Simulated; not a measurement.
Rows from a G0W0 calculation on As2S3 (layers cut from the bulk crystal) (G0W0 on PBE, plane waves, PAW; PAW set soft_1; 2×2×1 mesh, 980 empty bands, screening to 45 eV, PAW set soft_1 files), in eV. Spin-orbit coupling is left out.

```csv
row,k,band,start,Σx,Σc at the solution,Vxc
A,"(-0.500, 0.000, 0.000)",v1,-5.654,-17.863,2.212,-15.093
B,"(-0.500, 0.000, 0.000)",c2,-3.070,-9.178,-3.153,-13.411
C,"(-0.500, 0.000, 0.000)",v2,-6.034,-17.991,2.404,-15.002
D,"(-0.500, 0.000, 0.000)",c1,-3.444,-8.609,-3.065,-12.737
E,"(-0.500, 0.000, 0.000)",c3,-2.918,-8.639,-3.241,-12.921
F,"(-0.500, 0.000, 0.000)",v3,-6.444,-17.391,2.084,-14.725
```

Question: Work out each quasiparticle level and how far it moved.

The quasiparticle equation reads E = start + Σx + Σc(E) − Vxc.

```csv
row,E (eV),shift (eV)
A,-6.213,−0.558
B,-1.990,+1.080
C,-6.619,−0.585
D,-2.381,+1.063
E,-1.877,+1.041
F,-7.027,−0.582
```

The gap over the computed points goes from 2.21 eV to 3.83 eV.

Limits: not at the basis limit; coarse mesh for a sheet; no spin-orbit coupling.

Measured cost: 14 min on 4 threads of Arm Neoverse V1, shared host (G0W0, PBE, As2S3, 10 atoms, k-mesh 2×2×1, cutoff 420 eV, 980 empty bands, screening cutoff 45 eV, contour deformation).

[Paths, hosts, dates, memory and timing lines, banners, echoed tables and standing remarks are left out of the program output.]

[Logs are printed without paths, hosts, clocks, repeated set-up lines and the standing remarks that a program may print on its own settings, such as how far it seeks lower states.]

[Runs of the session that timed out or met a known fault of the program may be left out.]

[Cells called generated may have been cut or substituted from an entry of the Crystallography Open Database or the Materials Project.]

[Hosts, paths, dates, database ids (printed as entryN), source tags and the programs' standing remarks are cut or masked in the printed files.]
